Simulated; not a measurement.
# Se_O in Al2O3 (R-3c), charge +1

One charge state (+1) of a substitutional impurity in Al2O3 (R-3c), run in a cell of 80 host atoms with 1 O taken out and 1 Se put in.

Calculated with an electronic-structure code; plane-wave PAW DFT, PBEsol; relaxation and single points of a defect supercell at fixed charge in a uniform background.

### Step 1. Set-up

The cell holds 80 atoms: 32 Al, 47 O and 1 Se. Its edges and angles: a = 10.278 Å, b = 10.278 Å, c = 10.278 Å, α = 55.3°, β = 55.3°, γ = 55.3°. It derives from Al2O3 (space group R-3c). Nearest the centre at fractional (0.625, 0.278, 0.472): Se49 at 0.00 Å, Al2 at 1.86 Å, Al41 at 1.86 Å, Al53 at 1.97 Å, Al54 at 1.97 Å, O16 at 2.53 Å, O80 at 2.53 Å, O58 at 2.62 Å. The cell carries charge +1.

Screening for the image-charge correction: ε∞ = (3.29, 3.29, 3.26), ε0 = (9.66, 9.66, 11.75), from a response run on this crystal (DFPT, PBEsol) at that run's own cell.

The cell's shortest repeat is 9.5 Å.

The total moment is held at 1 μB.

### Step 2. Geometry, PBEsol

Random displacements of about 0.05 Å break the site symmetry at the start, so that the relaxation can reach a distorted minimum if there is one. Forces are taken at one point at (¼, ¼, ¼). The cell holds 1 electron fewer than the neutral one, with a uniform background that keeps it neutral on the whole. The electron count is odd, so at least one spin is unpaired; this run locks the moment at 1 μB.

qp1_M1.relax/input.yaml reads:

```yaml
crystal:
  lattice:
    - [4.77330533, 2.75586912, 8.67524507]
    - [-4.77330533, 2.75586912, 8.67524507]
    - [0.0, -5.51173823, 8.67524507]
  atoms:
    - { symbol: Al, position: [0.3239766, 0.3239766, 0.3239766] }
    - { symbol: Al, position: [0.4260234, 0.4260234, 0.4260234] }
    - { symbol: Al, position: [0.0739766, 0.0739766, 0.0739766] }
    - { symbol: Al, position: [0.1760234, 0.1760234, 0.1760234] }
    - { symbol: O, position: [0.22208415, 0.02791585, 0.375] }
    - { symbol: O, position: [0.47208415, 0.125, 0.27791585] }
    - { symbol: O, position: [0.02791585, 0.375, 0.22208415] }
    - { symbol: O, position: [0.375, 0.22208415, 0.02791585] }
    - { symbol: O, position: [0.125, 0.27791585, 0.47208415] }
    - { symbol: O, position: [0.27791585, 0.47208415, 0.125] }
    - { symbol: Al, position: [0.3239766, 0.3239766, 0.8239766] }
    - { symbol: Al, position: [0.4260234, 0.4260234, 0.9260234] }
    - { symbol: Al, position: [0.0739766, 0.0739766, 0.5739766] }
    - { symbol: Al, position: [0.1760234, 0.1760234, 0.6760234] }
    - { symbol: O, position: [0.22208415, 0.02791585, 0.875] }
    - { symbol: O, position: [0.47208415, 0.125, 0.77791585] }
    - { symbol: O, position: [0.02791585, 0.375, 0.72208415] }
    - { symbol: O, position: [0.375, 0.22208415, 0.52791585] }
    - { symbol: O, position: [0.125, 0.27791585, 0.97208415] }
    - { symbol: O, position: [0.27791585, 0.47208415, 0.625] }
    - { symbol: Al, position: [0.3239766, 0.8239766, 0.3239766] }
    - { symbol: Al, position: [0.4260234, 0.9260234, 0.4260234] }
    - { symbol: Al, position: [0.0739766, 0.5739766, 0.0739766] }
    - { symbol: Al, position: [0.1760234, 0.6760234, 0.1760234] }
    - { symbol: O, position: [0.22208415, 0.52791585, 0.375] }
    - { symbol: O, position: [0.47208415, 0.625, 0.27791585] }
    - { symbol: O, position: [0.02791585, 0.875, 0.22208415] }
    - { symbol: O, position: [0.375, 0.72208415, 0.02791585] }
    - { symbol: O, position: [0.125, 0.77791585, 0.47208415] }
    - { symbol: O, position: [0.27791585, 0.97208415, 0.125] }
    - { symbol: Al, position: [0.3239766, 0.8239766, 0.8239766] }
    - { symbol: Al, position: [0.4260234, 0.9260234, 0.9260234] }
    - { symbol: Al, position: [0.0739766, 0.5739766, 0.5739766] }
    - { symbol: Al, position: [0.1760234, 0.6760234, 0.6760234] }
    - { symbol: O, position: [0.22208415, 0.52791585, 0.875] }
    - { symbol: O, position: [0.47208415, 0.625, 0.77791585] }
    - { symbol: O, position: [0.02791585, 0.875, 0.72208415] }
    - { symbol: O, position: [0.375, 0.72208415, 0.52791585] }
    - { symbol: O, position: [0.125, 0.77791585, 0.97208415] }
    - { symbol: O, position: [0.27791585, 0.97208415, 0.625] }
    - { symbol: Al, position: [0.8239766, 0.3239766, 0.3239766] }
    - { symbol: Al, position: [0.9260234, 0.4260234, 0.4260234] }
    - { symbol: Al, position: [0.5739766, 0.0739766, 0.0739766] }
    - { symbol: Al, position: [0.6760234, 0.1760234, 0.1760234] }
    - { symbol: O, position: [0.72208415, 0.02791585, 0.375] }
    - { symbol: O, position: [0.97208415, 0.125, 0.27791585] }
    - { symbol: O, position: [0.52791585, 0.375, 0.22208415] }
    - { symbol: O, position: [0.875, 0.22208415, 0.02791585] }
    - { symbol: Se, position: [0.625, 0.27791585, 0.47208415] }
    - { symbol: O, position: [0.77791585, 0.47208415, 0.125] }
    - { symbol: Al, position: [0.8239766, 0.3239766, 0.8239766] }
    - { symbol: Al, position: [0.9260234, 0.4260234, 0.9260234] }
    - { symbol: Al, position: [0.5739766, 0.0739766, 0.5739766] }
    - { symbol: Al, position: [0.6760234, 0.1760234, 0.6760234] }
    - { symbol: O, position: [0.72208415, 0.02791585, 0.875] }
    - { symbol: O, position: [0.97208415, 0.125, 0.77791585] }
    - { symbol: O, position: [0.52791585, 0.375, 0.72208415] }
    - { symbol: O, position: [0.875, 0.22208415, 0.52791585] }
    - { symbol: O, position: [0.625, 0.27791585, 0.97208415] }
    - { symbol: O, position: [0.77791585, 0.47208415, 0.625] }
    - { symbol: Al, position: [0.8239766, 0.8239766, 0.3239766] }
    - { symbol: Al, position: [0.9260234, 0.9260234, 0.4260234] }
    - { symbol: Al, position: [0.5739766, 0.5739766, 0.0739766] }
    - { symbol: Al, position: [0.6760234, 0.6760234, 0.1760234] }
    - { symbol: O, position: [0.72208415, 0.52791585, 0.375] }
    - { symbol: O, position: [0.97208415, 0.625, 0.27791585] }
    - { symbol: O, position: [0.52791585, 0.875, 0.22208415] }
    - { symbol: O, position: [0.875, 0.72208415, 0.02791585] }
    - { symbol: O, position: [0.625, 0.77791585, 0.47208415] }
    - { symbol: O, position: [0.77791585, 0.97208415, 0.125] }
    - { symbol: Al, position: [0.8239766, 0.8239766, 0.8239766] }
    - { symbol: Al, position: [0.9260234, 0.9260234, 0.9260234] }
    - { symbol: Al, position: [0.5739766, 0.5739766, 0.5739766] }
    - { symbol: Al, position: [0.6760234, 0.6760234, 0.6760234] }
    - { symbol: O, position: [0.72208415, 0.52791585, 0.875] }
    - { symbol: O, position: [0.97208415, 0.625, 0.77791585] }
    - { symbol: O, position: [0.52791585, 0.875, 0.72208415] }
    - { symbol: O, position: [0.875, 0.72208415, 0.52791585] }
    - { symbol: O, position: [0.625, 0.77791585, 0.97208415] }
    - { symbol: O, position: [0.77791585, 0.97208415, 0.625] }
  host:
    repeats: [2, 2, 2]
    atoms:
      - { symbol: Al, position: [0.6479532, 0.6479532, 0.6479532] }
      - { symbol: Al, position: [0.8520468, 0.8520468, 0.8520468] }
      # ... 8 more atoms of the perfect host
total_charge: 1
basis:
  ecutwfc: 420
  xc_grid: 2
hamiltonian:
  xc: pbesol
  pseudopotentials: { kind: paw, paw: { folder: soft_1 }, xc_functional: pbe }
kpoints:
  mp_grid: { grid: [1, 1, 1], shift: [0.25, 0.25, 0.25] }
magnetization:
  spin_polarized: true
  initial_magnetization: 1
  spin_locking: { lock_magnetization: hard }
scf:
  occupations: { method: fixed }
  max_iter: 60
output:
  forces: true
  charged_corrections:
    epsilon: [3.29, 3.29, 3.26]
    static_epsilon: [9.66, 9.66, 11.75]
    defect_position: [0.625, 0.277916, 0.472084]
relax:
  f_tol: 0.02
  max_steps: 80
  random_displacement: { amplitude: 0.05, seed: 6898 }
checkpoint:
  write: "../qp1_M1.relax.run"
  compress: false
  write_wavefunctions: true
  write_every: 100000
```

The run is started by

```sh
$ dft run input.yaml --threads 4 --pin off --max-ram 7536MiB --backend cpu --events-out ev --progress --plain --runs-dir out
```

Numbers of over 12 decimals in the logs are rounded to 6 here.

The log of the run:

```text
[... repeated set-up lines and file paths are left out, and long positions are rounded to six places ...]
Engine: dft, aarch64-unknown-linux-gnu
Pseudopotentials: kind: paw
Pseudopotential: Al, paw, valence charge 3, recommended cutoff 420 eV (normal), soft_1/Al.paw
Pseudopotential: O, paw, valence charge 6, recommended cutoff 420 eV (normal), soft_1/O.paw
Pseudopotential: Se, paw, valence charge 16, recommended cutoff 420 eV (normal), soft_1/Se.paw
Functional definition: PBEsol
  exchange = pbesol_x
  correlation = pbesol_c
Crystal: 80 atoms, lattice volume = 684.717 Å³
Basis set: ecut = 420 eV, 13355 PW (Γ), exchange–correlation on 144×144×144 points (8 copies of the dense FFT grid, shifted against one another)
Bands: 277, of which v1, the nominal top of the filled ones, is band 197 counted from 1 (196 counted from 0)
Symmetry: 1 space group operations
k-points: 1
Non-local potential: Al, projectors of the file, l = 0: 2, l = 1: 2, l = 2: 1
Non-local potential: O, projectors of the file, l = 0: 2, l = 1: 2, l = 2: 1
Non-local potential: Se, projectors of the file, l = 0: 2, l = 1: 2, l = 2: 3, l = 3: 1
PAW form: soft (Blöchl's): semilocal exchange-correlation on the pseudo side does not see the compensation charge
PAW frozen core: Al, regenerated for the run's functional, and the local potential with it (the file was generated under x = pbe(κ = 0.804, μ = 0.219515), c = pbe(β = 0.066725))
PAW frozen core: O, regenerated for the run's functional, and the local potential with it (the file was generated under x = pbe(κ = 0.804, μ = 0.219515), c = pbe(β = 0.066725))
PAW frozen core: Se, regenerated for the run's functional, and the local potential with it (the file was generated under x = pbe(κ = 0.804, μ = 0.219515), c = pbe(β = 0.066725))
PAW one-centre angular grid: Al, 110 points (default); XC on 64 Gauss nodes
PAW one-centre angular grid: O, 110 points (default); XC on 64 Gauss nodes
PAW one-centre angular grid: Se, 590 points (default); XC on 64 Gauss nodes
Initial density: superposition of atomic densities (chi_scale 0.1, normalization cell, long waves kept (reshape's long-wave potential 0.43 eV rms))
Starting moments: Σ|m| = 1 μB on 80 of 80 sites
Initial wavefunctions: pseudopotential atomic-orbital guess
Functional: x = pbesol(κ = 0.804, μ = 0.123457), c = pbesol(β = 0.046)
SCF iter   1: F=—  HF=-48718.019266 eV  |F-HF|=—  |Δ(HF+E_count)|=         —  Δρ=6.02e-2 (↑6.02e-2 ↓5.98e-2)  dr2=9.88e1  dr2_m=2.05e-1  M=1.000 μB ∫|m|=1.018 μB  β_m=0.30  ethr=3.10e-3  ⟨swp⟩=5.0  Hψ=1759  notcnv=0  defer=152
preconditioner: auto → Resta (q_TF=auto, 2.487 Å⁻¹)  ε∞=3.4  [insulator: Δε(μ)=0.076 eV  Ē_g=18.083 eV  n_scr=174 (ndim 8)  ℏωp=27.8 eV  f_vac=0.000  ε∞_Penn≈3.4]
spin=Collinear: Resta preconditioning applied to the charge; magnetization (m = ρ↑ − ρ↓) channel mixes plain (no charge-response kernel on spin).
SCF iter   2: F=—  HF=-48696.818508 eV  |F-HF|=—  |Δ(HF+E_count)|=    2.12e1  Δρ=3.07e-2 (↑3.01e-2 ↓3.07e-2)  dr2=2.84e1  dr2_m=1.18e-1  M=1.000 μB ∫|m|=1.032 μB  β_m=0.44  ethr=3.10e-3  ⟨swp⟩=3.0  Hψ=976  notcnv=0  defer=156
SCF iter   3: F=—  HF=-48689.541387 eV  |F-HF|=—  |Δ(HF+E_count)|=    7.28e0  Δρ=2.42e-2 (↑1.37e-2 ↓2.42e-2)  dr2=8.39e0  dr2_m=4.34e-1  M=1.000 μB ∫|m|=1.101 μB  β_m=0.44  ethr=3.10e-3  ⟨swp⟩=3.0  Hψ=810  notcnv=0  defer=156
SCF iter   4: F=—  HF=-48688.764278 eV  |F-HF|=—  |Δ(HF+E_count)|=   7.77e-1  Δρ=1.28e-2 (↑8.36e-3 ↓1.28e-2)  dr2=2.09e0  dr2_m=1.43e-1  M=1.000 μB ∫|m|=1.127 μB  β_m=0.49  ethr=2.14e-3  ⟨swp⟩=2.0  Hψ=604  notcnv=0  defer=156
SCF iter   5: F=—  HF=-48688.443031 eV  |F-HF|=—  |Δ(HF+E_count)|=   3.21e-1  Δρ=5.68e-3 (↑4.95e-3 ↓5.68e-3)  dr2=4.22e-1  dr2_m=3.55e-2  M=1.000 μB ∫|m|=1.089 μB  β_m=0.57  ethr=5.31e-4  ⟨swp⟩=2.5  Hψ=802  notcnv=0  defer=157
SCF iter   6: F=—  HF=-48688.406702 eV  |F-HF|=—  |Δ(HF+E_count)|=   3.63e-2  Δρ=2.83e-3 (↑1.22e-3 ↓2.83e-3)  dr2=1.00e-1  dr2_m=9.82e-3  M=1.000 μB ∫|m|=1.086 μB  β_m=0.58  ethr=1.07e-4  ⟨swp⟩=2.5  Hψ=832  notcnv=0  defer=157
SCF iter   7: F=—  HF=-48688.400800 eV  |F-HF|=—  |Δ(HF+E_count)|=   5.90e-3  Δρ=1.40e-3 (↑5.60e-4 ↓1.40e-3)  dr2=2.34e-2  dr2_m=2.39e-3  M=1.000 μB ∫|m|=1.080 μB  β_m=0.52  ethr=2.55e-5  ⟨swp⟩=2.5  Hψ=634  notcnv=0  defer=157
SCF iter   8: F=—  HF=-48688.398518 eV  |F-HF|=—  |Δ(HF+E_count)|=   2.28e-3  Δρ=6.68e-4 (↑3.25e-4 ↓6.68e-4)  dr2=4.93e-3  dr2_m=8.46e-4  M=1.000 μB ∫|m|=1.082 μB  β_m=0.71  ethr=5.95e-6  ⟨swp⟩=2.5  Hψ=737  notcnv=0  defer=157
SCF iter   9: F=—  HF=-48688.398879 eV  |F-HF|=—  |Δ(HF+E_count)|=   3.61e-4  Δρ=2.46e-4 (↑1.22e-4 ↓2.46e-4)  dr2=8.62e-4  dr2_m=5.46e-5  M=1.000 μB ∫|m|=1.082 μB  β_m=0.62  ethr=1.25e-6  ⟨swp⟩=2.0  Hψ=791  notcnv=0  defer=157
SCF iter  10: F=—  HF=-48688.398748 eV  |F-HF|=—  |Δ(HF+E_count)|=   1.31e-4  Δρ=6.00e-5 (↑4.70e-5 ↓6.00e-5)  dr2=6.45e-5  dr2_m=3.90e-6  M=1.000 μB ∫|m|=1.082 μB  β_m=0.66  ethr=2.19e-7  ⟨swp⟩=2.0  Hψ=735  notcnv=0  defer=157
SCF iter  11: F=—  HF=-48688.398744 eV  |F-HF|=—  |Δ(HF+E_count)|=   4.46e-6  Δρ=2.76e-5 (↑2.01e-5 ↓2.76e-5)  dr2=1.20e-5  dr2_m=6.53e-7  M=1.000 μB ∫|m|=1.082 μB  β_m=0.65  ethr=1.64e-8  ⟨swp⟩=2.0  Hψ=744  notcnv=0  defer=157
SCF iter  12: F=—  HF=-48688.398743 eV  |F-HF|=—  |Δ(HF+E_count)|=   9.78e-7  Δρ=9.62e-6 (↑7.65e-6 ↓9.62e-6)  dr2=1.66e-6  dr2_m=5.02e-8  M=1.000 μB ∫|m|=1.082 μB  β_m=0.61  ethr=2.54e-9  ⟨swp⟩=3.0  Hψ=1348  notcnv=0
SCF iter  13: F=-48688.398743 eV  HF=-48688.398743 eV  |F-HF|=8.66e-8  |Δ(HF+E_count)|=   9.29e-8  Δρ=3.38e-6 (↑2.42e-6 ↓3.38e-6)  dr2=1.96e-7  dr2_m=6.89e-9  M=1.000 μB ∫|m|=1.082 μB  ethr=4.23e-10  ⟨swp⟩=2.0  Hψ=955  notcnv=0
SCF 1 converged in 13 iterations: F = -48688.398743 eV  dr2 = 1.96e-7
  greatest PAW one-centre occupation: 1.000 electrons in one spin orbital (limit 2), on the Se atom at site 48 (counted from 0), in its partial waves of l = 2
relax step   1: F+E_penalty+E_count = -48688.39874288 eV  Δ(F+E_penalty+E_count) = +0.000e0 eV  max|allowed force component| = 1.431e1 eV/Å  Δτ_max = 0.0000 Å  (13 SCF iters, dr2 threshold 1.00e-5 eV, accepted)
[... the SCF cycles and remarks between the steps are left out from here to the last step ...]
relax step   2: F+E_penalty+E_count = -48694.23215820 eV  Δ(F+E_penalty+E_count) = -5.833e0 eV  max|allowed force component| = 5.603e0 eV/Å  Δτ_max = 0.1948 Å  (7 SCF iters, dr2 threshold 1.00e-4 eV, accepted)
relax step   3: F+E_penalty+E_count = -48696.92968855 eV  Δ(F+E_penalty+E_count) = -2.698e0 eV  max|allowed force component| = 1.150e0 eV/Å  Δτ_max = 0.2000 Å  (6 SCF iters, dr2 threshold 1.00e-4 eV, accepted)
relax step   4: F+E_penalty+E_count = -48697.02234295 eV  Δ(F+E_penalty+E_count) = -9.265e-2 eV  max|allowed force component| = 6.790e-1 eV/Å  Δτ_max = 0.1725 Å  (7 SCF iters, dr2 threshold 8.27e-5 eV, accepted)
relax step   5: F+E_penalty+E_count = -48697.17673187 eV  Δ(F+E_penalty+E_count) = -1.544e-1 eV  max|allowed force component| = 1.349e-1 eV/Å  Δτ_max = 0.1672 Å  (7 SCF iters, dr2 threshold 2.88e-5 eV, accepted)
relax step   6: F+E_penalty+E_count = -48697.18145332 eV  Δ(F+E_penalty+E_count) = -4.721e-3 eV  max|allowed force component| = 8.794e-2 eV/Å  Δτ_max = 0.0185 Å  (6 SCF iters, dr2 threshold 1.14e-6 eV, accepted)
relax step   7: F+E_penalty+E_count = -48697.18271071 eV  Δ(F+E_penalty+E_count) = -1.257e-3 eV  max|allowed force component| = 1.227e-2 eV/Å  Δτ_max = 0.0117 Å  (6 SCF iters, dr2 threshold 4.83e-7 eV, accepted)
iter 1 solved again at ethr=6.05e-12 eV; its pass at ethr=3.10e-3 eV (dr2=2.38e-8 eV) is discarded
SCF iter   1: F=—  HF=-48697.182711 eV  |F-HF|=—  |Δ(HF+E_count)|=         —  Δρ=1.14e-6 (↑1.13e-6 ↓1.14e-6)  dr2=2.38e-8  dr2_m=5.25e-10  M=1.000 μB ∫|m|=1.080 μB  β_m=0.30  ethr=6.05e-12  ⟨swp⟩=1.0  Hψ=1258  notcnv=0  defer=153
SCF iter   2: F=-48697.182711 eV  HF=-48697.182711 eV  |F-HF|=3.06e-9  |Δ(HF+E_count)|=   2.10e-9  Δρ=7.37e-7 (↑7.37e-7 ↓7.10e-7)  dr2=1.00e-8  dr2_m=3.03e-10  M=1.000 μB ∫|m|=1.080 μB  ethr=6.05e-12  ⟨swp⟩=2.0  Hψ=955  notcnv=0
SCF 8 converged in 2 iterations: F = -48697.182711 eV  dr2 = 1.00e-8
relax step   8: F+E_penalty+E_count = -48697.18271072 eV  Δ(F+E_penalty+E_count) = -6.658e-9 eV  max|allowed force component| = 1.227e-2 eV/Å  Δτ_max = 0.0000 Å  (2 SCF iters, accepted)
NSCF: frozen V_eff on 1 k-points
the band table was solved once a step of the walk had ended and its energy, with any forces and stress, was formed, with the checks that follow a solve (2782 applications of the Hamiltonian). They found nothing against the state; [...]
SCF converged after 2 iterations
Magnetization: 1.0000 μB (197.0000 up, 196.0000 down)
Absolute magnetization: 1.0731 μB (∫|ρ↑−ρ↓|, with the PAW one-centre terms)
Spin contamination: 0.0013 ħ² per cell (⟨S²⟩ above its minimum at these occupations)
Per-site moments (μB) at R_I (Å): [(6.402569107670748e-5, 0.755074), (-0.00103038, 0.723772), (-1.4338353522487941e-5, 0.765752), [... 77 left out ...]
Free energy (F): -48697.182711 eV
Harris-Foulkes:  -48697.182711 eV  (|F-HF|=3.06e-9)
Internal energy: -48697.182711 eV  (E = F + TS)
E sigma→0 (E₀):  -48697.182711 eV
Fermi energy:    8.870232 (↑ 8.870232, ↓ 8.848671) eV
--- Per-component energies (eV) ---
  E_band       = 189.821960
  E_kinetic    = 9045.152346
  E_local      = -17946.812482  (includes V_loc(G=0)·N_el)
  E_nonlocal   = 2423.308395
  E_hartree    = 7225.289837
  E_xc         = -4693.050463
  E_vxc        = -5412.636963  (∫ρ·V_xc dr)
  E_paw        = -24108.017465  (= ΣΔE_a)
  E_vpaw       = -2369.805783  (= ΣTr[D̂ρ^β])
  E_aug_tail   = 0.036822  (compensation charges beyond the density's cutoff)
  E_ewald      = -20646.369135
  E_core_change = 3.279434  (= ΣΔE_core)
  E_smearing   = -0.000000  (= −TS)
  E_closure    = 0.000000  (closes the sum)
  E_deformation_potential = 18.884523  (in the stress; not in F)
  Σ components = -48697.182711   (vs F -48697.182711, Δ=0.00e0)
--- Forces (eV/Å), atoms counted from 1 ---
  atom   1  Al     0.00130140    -0.00192483     0.00065039
  atom   2  Al     0.00617574    -0.00266958    -0.00752245
  [... 13 atoms left out ...]
  atom  16  O      0.00012970    -0.01014214     0.00021294
  [... 1 atom left out ...]
  atom  18  O     -0.00041666     0.00109720    -0.00178107
  [... 22 atoms left out ...]
  atom  41  Al    -0.00025599    -0.00234004    -0.00302300
  [... 3 atoms left out ...]
  atom  45  O     -0.00402940     0.00205697     0.00464237
  [... 3 atoms left out ...]
  atom  49  Se     0.00166401     0.00884612     0.00072137
  [... 3 atoms left out ...]
  atom  53  Al    -0.00755209    -0.00236411     0.00416190
  atom  54  Al    -0.00031452     0.00089785     0.00028741
  [... 3 atoms left out ...]
  atom  58  O      0.00038565     0.00232321     0.00079194
  [... 21 atoms left out ...]
  atom  80  O      0.00249985     0.00167260    -0.00231708
  max |Σ_I F_I| component: 3.07e-5 eV/Å
--- Charged-cell corrections in eV (Makov–Payne, q = +1.000 e, ε = [9.660, 9.660, 11.750]) ---
  F (periodic)     = -48697.182711  (uncorrected; the corrections below are reported, never added to it)
  E_corr1          = +0.228800  (monopole, q²α_M/2ε̄L, of the cell on which ε is isotropic)
  F Makov-Payne    = -48696.953911  (F + E_corr1; no measured alignment; for a localised charge, not one spread in a band: unchecked)
  no potential alignment in this run, which stands beside a crystal: run the host's input off dft write-host-input, and read the two finished runs by dft place-levels (neither reads a slab, a wire or a sheet, whose cell leaves a vacuum)
--- Band table (eV) ---
  k-point 0 ↑: bands = ["-37.5556", "-37.4895", "-37.4842", "-37.2896", [... 269 left out ...] "20.7430", "20.7641", "20.8638", "20.8763"]
  k-point 0 ↓: bands = ["-37.4218", "-37.3842", "-37.3789", "-37.2669", [... 269 left out ...] "20.7516", "20.7828", "20.8717", "20.8861"]
--- Relaxed structure (8 steps of the walk, 8 accepted, 0 SCFs on fresh bases) ---
  F+E_penalty+E_count = -48697.18271072 eV   max|allowed force component| = 1.227e-2 eV/Å
  atoms:
    - { symbol: Al, position: [0.321071, 0.319473, 0.323255] }
    - { symbol: Al, position: [0.382080, 0.461923, 0.415613] }
    [... 13 atoms left out ...]
    - { symbol: O, position: [0.470081, 0.118174, 0.783505] }
    [... 1 atom left out ...]
    - { symbol: O, position: [0.366320, 0.222678, 0.528632] }
    [... 22 atoms left out ...]
    - { symbol: Al, position: [0.867267, 0.334264, 0.288458] }
    [... 3 atoms left out ...]
    - { symbol: O, position: [0.715973, 0.032802, 0.380464] }
    [... 3 atoms left out ...]
    - { symbol: Se, position: [0.624654, 0.300561, 0.449196] }
    [... 3 atoms left out ...]
    - { symbol: Al, position: [0.558273, 0.060170, 0.590290] }
    - { symbol: Al, position: [0.691294, 0.159378, 0.689644] }
    [... 3 atoms left out ...]
    - { symbol: O, position: [0.883119, 0.221270, 0.527131] }
    [... 21 atoms left out ...]
    - { symbol: O, position: [0.779547, 0.966227, 0.631720] }
```

Elapsed: 2.5 min, on 4 threads of Arm Neoverse V1, shared host; peak memory 2.4 GiB.

The steps of the relaxation:

| step | energy less that of the first step (eV) | largest force component (eV/Å) |
| --- | --- | --- |
| 1 | 0.0000 | 14.3077 |
| 2 | -5.8334 | 5.6028 |
| 3 | -8.5309 | 1.1500 |
| 4 | -8.6236 | 0.6790 |
| 5 | -8.7780 | 0.1349 |
| 6 | -8.7827 | 0.0879 |
| 7 | -8.7840 | 0.0123 |
| 8 | -8.7840 | 0.0123 |

The atoms that moved most (Å, from the sites as typed, ahead of the random displacement, the mean shift of all atoms taken out):

| atom | dx | dy | dz | length |
| --- | --- | --- | --- | --- |
| Al2 | -0.380 | 0.035 | -0.157 | 0.412 |
| Al41 | 0.159 | 0.343 | 0.160 | 0.410 |
| Se49 | -0.108 | 0.187 | -0.002 | 0.216 |
| Al53 | -0.008 | -0.172 | -0.111 | 0.205 |
| Al54 | 0.154 | -0.080 | 0.109 | 0.205 |
| O25 | -0.138 | -0.058 | -0.088 | 0.174 |
| O7 | 0.119 | 0.091 | 0.088 | 0.174 |
| Al33 | -0.103 | -0.068 | -0.015 | 0.125 |

The largest force component ends at 0.0123 eV/Å, within the tolerance of 0.02 eV/Å. The energy fell by 8.78 eV, counted from the randomly displaced start.

Neighbours of Se49 at the end:

| atom | distance (Å) |
| --- | --- |
| Al2 | 2.170 |
| Al41 | 2.171 |
| Al53 | 2.322 |
| Al54 | 2.323 |
| O47 | 2.678 |
| O65 | 2.682 |
| O57 | 2.733 |
| O45 | 2.734 |
| O18 | 2.751 |
| O58 | 2.753 |
| O16 | 2.775 |
| O80 | 2.776 |
| O50 | 2.789 |
| O26 | 2.791 |

[end of part 1 of 2]

[Logs are printed without paths, hosts, clocks, repeated set-up lines and the standing remarks that a program may print on its own settings, such as how far it seeks lower states.]

[Hosts, paths, dates, database ids (printed as entryN), source tags and the programs' standing remarks are cut or masked in the printed files.]

[A defect's name tells the site on which it was built; relaxed atoms can leave that site.]

[For some hosts the program warned that the k-mesh of the response run may be too coarse for force constants and the static dielectric constant; such warnings are not shown here.]
